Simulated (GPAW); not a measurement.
Computed results, one entry a study.

## Bands by layer and vacuum level of monolayer T-CdI2

The cell holds 3 atoms: 2 I and 1 Cd. Its edges and angles: a = 4.332 Å, b = 4.332 Å, c = 18.456 Å, α = 90.0°, β = 90.0°, γ = 120.0°. It derives from CdI2. How the cell was made: sheets cut from a layered crystal; 1 sheet.; then relaxed. Regions: L1, 1 atom (1 I); L2, 1 atom (1 Cd); L3, 1 atom (1 I). Vacuum lies along c.

```yaml
method: DFT, PBEsol, PAW datasets of GPAW, plane waves, scalar-relativistic
program: GPAW 26.7.0
settings_of_one_run: cutoff 420 eV, 6×6×1 k-mesh, Fermi-Dirac occupations, smearing width 0.02 eV, gpaw pw, DOS method Gaussian, spectral half width 0.1 eV, supercell matrix ([1, 0, 0], [0, 1, 0], [0, 0, 1]), weights of the smooth orbitals' Fourier coefficients, renormalised
cost: 5 runs, 14 min in all on 4 MPI ranks of Arm Neoverse V2, shared host (the runs of this entry)
notes: Spin–orbit coupling is left out, which matters for the heavy atoms here. The affinity uses the Kohn–Sham gap, which is too small, so the true affinity is lower and the true ionisation potential usually higher.
ionisation_potential: 6.48 eV
electron_affinity_kohn_sham: 3.92 eV
```

The valence top of monolayer T-CdI2 lies 6.48 eV below the vacuum and the lowest empty level 3.92 eV. The gap on the path is indirect, from a point between Γ and M to M.

[Logs are printed without paths, hosts, clocks, repeated set-up lines and the standing remarks that a program may print on its own settings, such as how far it seeks lower states.]

[Hosts, paths, dates, database ids (printed as entryN), source tags and the programs' standing remarks are cut or masked in the printed files.]

[Maps of the electrostatic potential energy from the unnamed code leave out the sawtooth potential of an applied field or a dipole correction, so their vacuum need not be flat; work functions include it.]
